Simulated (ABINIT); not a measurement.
# LiBr (P6_3mc): G0W0 with ABINIT, start to end, part 2 of 3

Aim: the G0W0 gap of LiBr (P6_3mc) on LDA, step by step.

ABINIT 10.8.3; LDA and many-body steps on it, plane waves. Known limits of the many-body steps: not at the basis limit; no spin-orbit coupling; coarse k mesh.

So far. Step 2 (Ground state): The gap is direct, at Γ.

## (3) Bands along the symmetry lines

Level of this step: DFT, LDA, plane waves, norm-conserving pseudopotentials (ABINIT).

Levels along a band path, at the cheap level, show where the edges lie and whether the meshes to come will hold them.

Input file run.abi:

```
acell 3*1.0 Angstrom
rprim 
  4.139870978409 -0.000000000002 0.000000000000
  -2.069935489203 3.585233435693 0.000000000000
  0.000000000000 0.000000000000 6.693291490000
ntypat 2
znucl 3 35
natom 4
typat 1 1 2 2
xred 
  0.666666666667 0.333333333333 0.876875240000
  0.333333333333 0.666666666667 0.376875240000
  0.666666666667 0.333333333333 0.498122760000
  0.333333333333 0.666666666667 0.998122760000
pp_dirpath "pseudos"
pseudos "Li.upf, Br.upf"
ecut 33
iscf -2
irdden 1
kptopt 0
nkpt 75
kpt 
  0.00000000 0.00000000 0.00000000
  0.06250000 0.00000000 0.00000000
  0.12500000 0.00000000 0.00000000
  0.18750000 0.00000000 0.00000000
  0.25000000 0.00000000 0.00000000
  0.31250000 0.00000000 0.00000000
  0.37500000 0.00000000 0.00000000
  0.43750000 0.00000000 0.00000000
  0.50000000 0.00000000 0.00000000
  0.47916667 0.04166667 0.00000000
  0.45833333 0.08333333 0.00000000
  0.43750000 0.12500000 0.00000000
  0.41666666 0.16666666 0.00000000
  0.39583333 0.20833333 0.00000000
  0.37500000 0.25000000 0.00000000
  0.35416666 0.29166666 0.00000000
  0.33333333 0.33333333 0.00000000
  0.29166666 0.29166666 0.00000000
  0.25000000 0.25000000 0.00000000
  0.20833333 0.20833333 0.00000000
  0.16666666 0.16666666 0.00000000
  0.12500000 0.12500000 0.00000000
  0.08333333 0.08333333 0.00000000
  0.04166667 0.04166667 0.00000000
  0.00000000 0.00000000 0.00000000
  0.00000000 0.00000000 0.06250000
  0.00000000 0.00000000 0.12500000
  0.00000000 0.00000000 0.18750000
  0.00000000 0.00000000 0.25000000
  0.00000000 0.00000000 0.31250000
  0.00000000 0.00000000 0.37500000
  0.00000000 0.00000000 0.43750000
  0.00000000 0.00000000 0.50000000
  0.06250000 0.00000000 0.50000000
  0.12500000 0.00000000 0.50000000
  0.18750000 0.00000000 0.50000000
  0.25000000 0.00000000 0.50000000
  0.31250000 0.00000000 0.50000000
  0.37500000 0.00000000 0.50000000
  0.43750000 0.00000000 0.50000000
  0.50000000 0.00000000 0.50000000
  0.47916667 0.04166667 0.50000000
  0.45833333 0.08333333 0.50000000
  0.43750000 0.12500000 0.50000000
  0.41666666 0.16666666 0.50000000
  0.39583333 0.20833333 0.50000000
  0.37500000 0.25000000 0.50000000
  0.35416666 0.29166666 0.50000000
  0.33333333 0.33333333 0.50000000
  0.29166666 0.29166666 0.50000000
  0.25000000 0.25000000 0.50000000
  0.20833333 0.20833333 0.50000000
  0.16666666 0.16666666 0.50000000
  0.12500000 0.12500000 0.50000000
  0.08333333 0.08333333 0.50000000
  0.04166667 0.04166667 0.50000000
  0.00000000 0.00000000 0.50000000
  0.50000000 0.00000000 0.50000000
  0.50000000 0.00000000 0.43750000
  0.50000000 0.00000000 0.37500000
  0.50000000 0.00000000 0.31250000
  0.50000000 0.00000000 0.25000000
  0.50000000 0.00000000 0.18750000
  0.50000000 0.00000000 0.12500000
  0.50000000 0.00000000 0.06250000
  0.50000000 0.00000000 0.00000000
  0.33333333 0.33333333 0.50000000
  0.33333333 0.33333333 0.43750000
  0.33333333 0.33333333 0.37500000
  0.33333333 0.33333333 0.31250000
  0.33333333 0.33333333 0.25000000
  0.33333333 0.33333333 0.18750000
  0.33333333 0.33333333 0.12500000
  0.33333333 0.33333333 0.06250000
  0.33333333 0.33333333 0.00000000
istwfk *1
nband 17
nbdbuf 2
tolwfr 1e-08
nstep 40
prtwf 0
prtvol 0
indata_prefix "in"
outdata_prefix "out"
tmpdata_prefix "tmp"
```

The run is started by

```console
$ OMP_NUM_THREADS=1 mpirun -n 4 abinit run.abi > log
```

Numbers of over 12 decimals in the logs are rounded to 6 here.

The program printed:

```text
.Version 10.8.3 of ABINIT. v10.8.2 released Aug 2026.

 Symmetries : space group P6_3 m c (#186); Bravais hP (primitive hexag.)
[... echo of the input left out ...]
== DATASET  1 ==================================================================
-   mpi_nproc: 4, omp_nthreads: 1 (-1 if OMP is not activated)

--- !DatasetInfo
iteration_state: {dtset: 1, }
dimensions: {natom: 4, nkpt: 75, mband: 17, nsppol: 1, nspinor: 1, nspden: 1, mpw: 6102, }
cutoff_energies: {ecut:  33.0, pawecutdg:  -1.0, }
electrons: {nelect:   2.00000000E+01, charge:   0.00000000E+00, occopt:   1.00000000E+00, tsmear:   1.00000000E-02, }

 Real(R)+Recip(G) space primitive vectors, cartesian coordinates (Bohr,Bohr^-1):
 R(1)=  7.8232223  0.0000000  0.0000000  G(1)=  0.1278246  0.0737995  0.0000000
 R(2)= -3.9116112  6.7751093  0.0000000  G(2)=  0.0000000  0.1475991  0.0000000
 R(3)=  0.0000000  0.0000000 12.6484878  G(3)=  0.0000000  0.0000000  0.0790608
 Unit cell volume ucvol=  6.7041016E+02 bohr^3
 Angles (23,13,12)=  9.00000000E+01  9.00000000E+01  1.20000000E+02 degrees

 getcut: wavevector=  0.0000  0.0000  0.0000  ngfft=  45  45  72
         ecut(hartree)=     33.000   => boxcut(ratio)=   2.17493

--- Pseudopotential description ------------------------------------------------
- Li Generated using ONCVPSP code by D. R. Hamann
-  3.00000   3.00000  180309                  znucl, zion, pspdat
12 -1012 1 -1 1944                            pspcod,pspxc,lmax,lloc,mmax
     nproj     2     2     0
  pspatm : epsatm=    2.61415252
         --- l  ekb(1:nproj) -->
             0   -4.854561   -1.448487
             1   -2.179236   -0.444438
 pspatm: atomic psp has been read  and splines computed

- Br Generated using ONCVPSP code by D. R. Hamann
- 35.00000   7.00000  180309                  znucl, zion, pspdat
12 -1012 2 -1 1084                            pspcod,pspxc,lmax,lloc,mmax
     nproj     2     2     2
  pspatm : epsatm=   10.24179696
         --- l  ekb(1:nproj) -->
             0    8.567727    0.916355
[...]
pspatm: atomic psp has been read  and splines computed

--------------------------------------------------------------------------------

================================================================================
 prteigrs : about to open file out_EIG
 Non-SCF case, kpt    1 (  0.00000  0.00000  0.00000), residuals and eigenvalues=
  1.03E-09  1.24E-09  3.25E-09  3.87E-09  4.71E-09  1.77E-09  9.92E-09  1.70E-09
  4.20E-09  4.54E-09  1.63E-09  8.78E-09  3.90E-09  4.64E-09  5.14E-09  2.91E-09
  2.90E-06
 -1.6059E+00 -1.6059E+00 -5.1478E-01 -5.0515E-01 -1.2017E-01 -5.3048E-02
 -5.3048E-02 -4.0017E-02 -4.0017E-02 -3.8482E-02  1.3181E-01  2.0650E-01
  2.7184E-01  2.7184E-01  2.8569E-01  3.0693E-01  3.0693E-01
 Non-SCF case, kpt    2 (  0.06250  0.00000  0.00000), residuals and eigenvalues=
[...]
Non-SCF case, kpt   74 (  0.33333  0.33333  0.06250), residuals and eigenvalues=
[...]
2.7885E-01  2.7885E-01  3.1854E-01  3.1854E-01  3.4672E-01
 Non-SCF case, kpt   75 (  0.33333  0.33333  0.00000), residuals and eigenvalues=
[...]
-1.6059E+00 -1.6059E+00 -5.0345E-01 -5.0345E-01 -1.0869E-01 -8.8149E-02
 -8.8149E-02 -7.7628E-02 -7.2246E-02 -7.2246E-02  1.9638E-01  2.7120E-01
  2.8404E-01  2.8404E-01  3.1439E-01  3.1439E-01  3.4541E-01

--- !ResultsGS
iteration_state: {dtset: 1, }
comment   : Summary of ground state results
lattice_vectors:
- [  7.8232223,  -0.0000000,   0.0000000, ]
- [ -3.9116112,   6.7751093,   0.0000000, ]
- [  0.0000000,   0.0000000,  12.6484878, ]
lattice_lengths: [   7.82322,    7.82322,   12.64849, ]
lattice_angles: [ 90.000,  90.000, 120.000, ] # degrees, (23, 13, 12)
lattice_volume:   6.7041016E+02
convergence: {deltae:  0.000E+00, res2:  0.000E+00, residm:  9.998E-09, diffor:  0.000E+00, }
etotal    :  -4.60258052E+01
entropy   :   0.00000000E+00
fermie    :  -3.84815354E-02
cartesian_stress_tensor: null
pressure_GPa: null
xred      :
- [  6.6667E-01,   3.3333E-01,   8.7688E-01, Li]
- [  3.3333E-01,   6.6667E-01,   3.7688E-01, Li]
- [  6.6667E-01,   3.3333E-01,   4.9812E-01, Br]
- [  3.3333E-01,   6.6667E-01,   9.9812E-01, Br]
cartesian_forces: null
force_length_stats: {min: null, max: null, mean: null, }

 Integrated electronic density in atomic spheres:
 ------------------------------------------------
 Atom  Sphere_radius  Integrated_density
[...]
================================================================================

 ----iterations are completed or convergence reached----

 Mean square residual over all n,k,spin=   42.268E-10; max=  99.982E-10
 reduced coordinates (array xred) for    4 atoms
[...]
0.666666666667      0.333333333333      0.498122760000
       0.333333333333      0.666666666667      0.998122760000

 cartesian coordinates (angstrom) at end:
    1      2.069935     1.195078     5.869182
    2      1e-12     2.390156     2.522536
    3      2.069935     1.195078     3.334081
    4      1e-12     2.390156     6.680727
 length scales=  1.889726125908  1.889726125908  1.889726125908 bohr
              =  1.000000000000  1.000000000000  1.000000000000 angstroms
 prteigrs : about to open file out_EIG
 Eigenvalues (hartree) for nkpt=  75  k points:
 kpt#   1, nband= 17, wtk=  1.00000, kpt=  0.0000  0.0000  0.0000 (reduced coord)
[...]
kpt#   2, nband= 17, wtk=  1.00000, kpt=  0.0625  0.0000  0.0000 (reduced coord)
[...]
kpt#   3, nband= 17, wtk=  1.00000, kpt=  0.1250  0.0000  0.0000 (reduced coord)
[...]
kpt#  74, nband= 17, wtk=  1.00000, kpt=  0.3333  0.3333  0.0625 (reduced coord)
[...]
0.34672
 kpt#  75, nband= 17, wtk=  1.00000, kpt=  0.3333  0.3333  0.0000 (reduced coord)
  -1.60586   -1.60586   -0.50345   -0.50345   -0.10869   -0.08815   -0.08815   -0.07763
  -0.07225   -0.07225    0.19638    0.27120    0.28404    0.28404    0.31439    0.31439
   0.34541

== END DATASET(S) ==============================================================
================================================================================

 -outvars: echo values of variables after computation  --------
            nband          17
             nkpt          75
          spgroup         186
 [... the other variables as echoed above ...]

 Calculation completed.
```

The job ended after 66 s (4 MPI ranks of Intel Xeon Platinum 8259CL at 2.50GHz (Skylake/Cascade Lake), shared host; peak memory 0.44 GiB; 4.4 min of CPU time).

This step gave:

```yaml
gap: 4.634 eV
k_of_the_valence_top: 0, 0, 0
k_of_the_conduction_bottom: 0, 0, 0
least_direct_gap: 4.634 eV
```

The gap is 4.634 eV, as in the run before at this level.

The electronic bands at the labelled points (eV, zero at the top of the highest filled band):

```
    point  band 7  band 8  band 9  band 10  band 11  band 12  band 13  band 14
        Γ   -0.40   -0.04   -0.04     0.00     4.63     6.67     8.44     8.44
  halfway   -0.93   -0.71   -0.21    -0.20     5.84     7.37     7.98     8.88
        M   -1.28   -0.97   -0.66    -0.36     6.55     6.62     7.56     8.79
  halfway   -1.27   -1.09   -0.74    -0.64     6.59     7.36     7.77     9.13
        K   -1.35   -1.07   -0.92    -0.92     6.39     8.43     8.78     8.78
  halfway   -1.21   -0.69   -0.39    -0.28     6.22     7.58     8.14     8.22
        Γ   -0.40   -0.04   -0.04     0.00     4.63     6.67     8.44     8.44
  halfway   -0.35   -0.35   -0.10    -0.10     5.11     6.53     8.48     8.48
        A   -0.22   -0.22   -0.22    -0.22     5.98     5.98     8.69     8.69
  halfway   -0.66   -0.66   -0.47    -0.47     6.36     6.36     8.37     8.37
        L   -0.69   -0.69   -0.65    -0.65     6.05     6.05     8.39     8.39
  halfway   -1.10   -1.10   -0.51    -0.51     6.54     6.54     8.41     8.41
        H   -1.53   -1.53   -0.47    -0.47     7.24     7.24     7.70     7.70
  halfway   -0.77   -0.77   -0.52    -0.52     6.55     6.55     8.27     8.27
        A   -0.22   -0.22   -0.22    -0.22     5.98     5.98     8.69     8.69
jump to L   -0.69   -0.69   -0.65    -0.65     6.05     6.05     8.39     8.39
  halfway   -1.03   -0.89   -0.55    -0.46     6.05     6.49     8.45     8.55
        M   -1.28   -0.97   -0.66    -0.36     6.55     6.62     7.56     8.79
jump to H   -1.53   -1.53   -0.47    -0.47     7.24     7.24     7.70     7.70
  halfway   -1.55   -1.21   -0.65    -0.65     6.80     7.78     7.78     8.31
        K   -1.35   -1.07   -0.92    -0.92     6.39     8.43     8.78     8.78
```

## (4) Empty states on the mesh, 3×3×2 mesh, 81 bands

The sums over transitions need many empty states on a uniform mesh; this step solves for them.

Input file run.abi:

```
acell 3*1.0 Angstrom
rprim 
  4.139870978409 -0.000000000002 0.000000000000
  -2.069935489203 3.585233435693 0.000000000000
  0.000000000000 0.000000000000 6.693291490000
ntypat 2
znucl 3 35
natom 4
typat 1 1 2 2
xred 
  0.666666666667 0.333333333333 0.876875240000
  0.333333333333 0.666666666667 0.376875240000
  0.666666666667 0.333333333333 0.498122760000
  0.333333333333 0.666666666667 0.998122760000
pp_dirpath "pseudos"
pseudos "Li.upf, Br.upf"
ecut 33
ngkpt 3 3 2
nshiftk 1
shiftk 0 0 0
kptopt 1
chksymbreak 0
iscf -2
irdden 1
istwfk *1
nband 81
nbdbuf 6
tolwfr 1e-09
nstep 60
prtvol 0
indata_prefix "in"
outdata_prefix "out"
tmpdata_prefix "tmp"
```

The program printed:

```text
.Version 10.8.3 of ABINIT. v10.8.2 released Aug 2026.

 Symmetries : space group P6_3 m c (#186); Bravais hP (primitive hexag.)
[... echo of the input left out ...]
== DATASET  1 ==================================================================
-   mpi_nproc: 4, omp_nthreads: 1 (-1 if OMP is not activated)

--- !DatasetInfo
iteration_state: {dtset: 1, }
dimensions: {natom: 4, nkpt: 6, mband: 81, nsppol: 1, nspinor: 1, nspden: 1, mpw: 6102, }
cutoff_energies: {ecut:  33.0, pawecutdg:  -1.0, }
electrons: {nelect:   2.00000000E+01, charge:   0.00000000E+00, occopt:   1.00000000E+00, tsmear:   1.00000000E-02, }

 Real(R)+Recip(G) space primitive vectors, cartesian coordinates (Bohr,Bohr^-1):
 R(1)=  7.8232223  0.0000000  0.0000000  G(1)=  0.1278246  0.0737995  0.0000000
 R(2)= -3.9116112  6.7751093  0.0000000  G(2)=  0.0000000  0.1475991  0.0000000
 R(3)=  0.0000000  0.0000000 12.6484878  G(3)=  0.0000000  0.0000000  0.0790608
 Unit cell volume ucvol=  6.7041016E+02 bohr^3
 Angles (23,13,12)=  9.00000000E+01  9.00000000E+01  1.20000000E+02 degrees

 getcut: wavevector=  0.0000  0.0000  0.0000  ngfft=  45  45  72
         ecut(hartree)=     33.000   => boxcut(ratio)=   2.17493

--- Pseudopotential description ------------------------------------------------
- Li Generated using ONCVPSP code by D. R. Hamann
-  3.00000   3.00000  180309                  znucl, zion, pspdat
12 -1012 1 -1 1944                            pspcod,pspxc,lmax,lloc,mmax
     nproj     2     2     0
  pspatm : epsatm=    2.61415252
         --- l  ekb(1:nproj) -->
             0   -4.854561   -1.448487
             1   -2.179236   -0.444438
 pspatm: atomic psp has been read  and splines computed

- Br Generated using ONCVPSP code by D. R. Hamann
- 35.00000   7.00000  180309                  znucl, zion, pspdat
12 -1012 2 -1 1084                            pspcod,pspxc,lmax,lloc,mmax
     nproj     2     2     2
  pspatm : epsatm=   10.24179696
         --- l  ekb(1:nproj) -->
             0    8.567727    0.916355
[...]
pspatm: atomic psp has been read  and splines computed

--------------------------------------------------------------------------------

================================================================================
 prteigrs : about to open file out_EIG
 Non-SCF case, kpt    1 (  0.00000  0.00000  0.00000), residuals and eigenvalues=
  5.25E-10  1.07E-10  2.34E-10  3.55E-10  7.42E-11  1.41E-10  2.52E-10  1.01E-10
  2.50E-10  2.85E-10  4.01E-11  4.42E-11  3.79E-11  6.35E-11  9.14E-10  4.20E-11
  5.49E-10  7.16E-11  4.13E-11  5.00E-11  6.88E-11  8.32E-11  8.52E-10  7.54E-10
[...]
5.58E-05
 -1.6059E+00 -1.6059E+00 -5.1478E-01 -5.0515E-01 -1.2017E-01 -5.3048E-02
 -5.3048E-02 -4.0017E-02 -4.0017E-02 -3.8482E-02  1.3181E-01  2.0650E-01
  2.7184E-01  2.7184E-01  2.8569E-01  3.0693E-01  3.0693E-01  3.2567E-01
[...]
1.3649E+00  1.3731E+00  1.3731E+00  1.4190E+00  1.4395E+00  1.4547E+00
  1.4547E+00  1.4791E+00  1.4855E+00  1.4855E+00  1.5029E+00  1.5029E+00
[...]
prteigrs : prtvol=0 or 1, do not print more k-points.

--- !ResultsGS
iteration_state: {dtset: 1, }
comment   : Summary of ground state results
lattice_vectors:
- [  7.8232223,  -0.0000000,   0.0000000, ]
- [ -3.9116112,   6.7751093,   0.0000000, ]
- [  0.0000000,   0.0000000,  12.6484878, ]
lattice_lengths: [   7.82322,    7.82322,   12.64849, ]
lattice_angles: [ 90.000,  90.000, 120.000, ] # degrees, (23, 13, 12)
lattice_volume:   6.7041016E+02
convergence: {deltae:  0.000E+00, res2:  0.000E+00, residm:  9.934E-10, diffor:  0.000E+00, }
etotal    :  -4.60258052E+01
entropy   :   0.00000000E+00
fermie    :  -3.84815354E-02
cartesian_stress_tensor: null
pressure_GPa: null
xred      :
- [  6.6667E-01,   3.3333E-01,   8.7688E-01, Li]
- [  3.3333E-01,   6.6667E-01,   3.7688E-01, Li]
- [  6.6667E-01,   3.3333E-01,   4.9812E-01, Br]
- [  3.3333E-01,   6.6667E-01,   9.9812E-01, Br]
cartesian_forces: null
force_length_stats: {min: null, max: null, mean: null, }

 Integrated electronic density in atomic spheres:
 ------------------------------------------------
 Atom  Sphere_radius  Integrated_density
[...]
================================================================================

 ----iterations are completed or convergence reached----

 Mean square residual over all n,k,spin=   35.068E-11; max=  99.341E-11
 reduced coordinates (array xred) for    4 atoms
[...]
0.666666666667      0.333333333333      0.498122760000
       0.333333333333      0.666666666667      0.998122760000

 cartesian coordinates (angstrom) at end:
    1      2.069935     1.195078     5.869182
    2      1e-12     2.390156     2.522536
    3      2.069935     1.195078     3.334081
    4      1e-12     2.390156     6.680727
 length scales=  1.889726125908  1.889726125908  1.889726125908 bohr
              =  1.000000000000  1.000000000000  1.000000000000 angstroms
 prteigrs : about to open file out_EIG
 Eigenvalues (hartree) for nkpt=   6  k points:
 kpt#   1, nband= 81, wtk=  0.05556, kpt=  0.0000  0.0000  0.0000 (reduced coord)
[...]
1.35012    1.36485    1.36485    1.37311    1.37311    1.41900    1.43954    1.45472
   1.45472    1.47908    1.48553    1.48553    1.50293    1.50293    1.52874    1.53234
   1.53277
 prteigrs : prtvol=0 or 1, do not print more k-points.

== END DATASET(S) ==============================================================
================================================================================

 -outvars: echo values of variables after computation  --------
            nband          81
             nkpt           6
          spgroup         186
 [... the other variables as echoed above ...]

 Calculation completed.
```

Elapsed: 56 s, on 4 MPI ranks; peak memory 0.37 GiB.

This step gave:

* gap: 4.634 eV
* k of the valence top: 0, 0, 0
* k of the conduction bottom: 0, 0, 0
* least direct gap: 4.634 eV
* k points computed: 6
* lowest point of the top converged band, above the valence top: 41.47 eV

On this mesh the gap is 4.634 eV.

[end of part 2 of 3]

[Paths, hosts, dates, memory and timing lines, banners, echoed tables and standing remarks are left out of the program output.]

[Logs are printed without paths, hosts, clocks, repeated set-up lines and the standing remarks that a program may print on its own settings, such as how far it seeks lower states.]

[Runs of the session that timed out or met a known fault of the program may be left out.]

[Hosts, paths, dates, database ids (printed as entryN), source tags and the programs' standing remarks are cut or masked in the printed files.]

[G0W0 gaps are taken among the corrected bands and points alone; a level outside them can change the order at an edge.]

[Where the unnamed code stands beside ABINIT at settings called matched, ABINIT's density can come from a denser mesh and the files from another edition; pairs whose starting gaps differed by over 0.03 eV were left out, so agreement reads better than it is.]
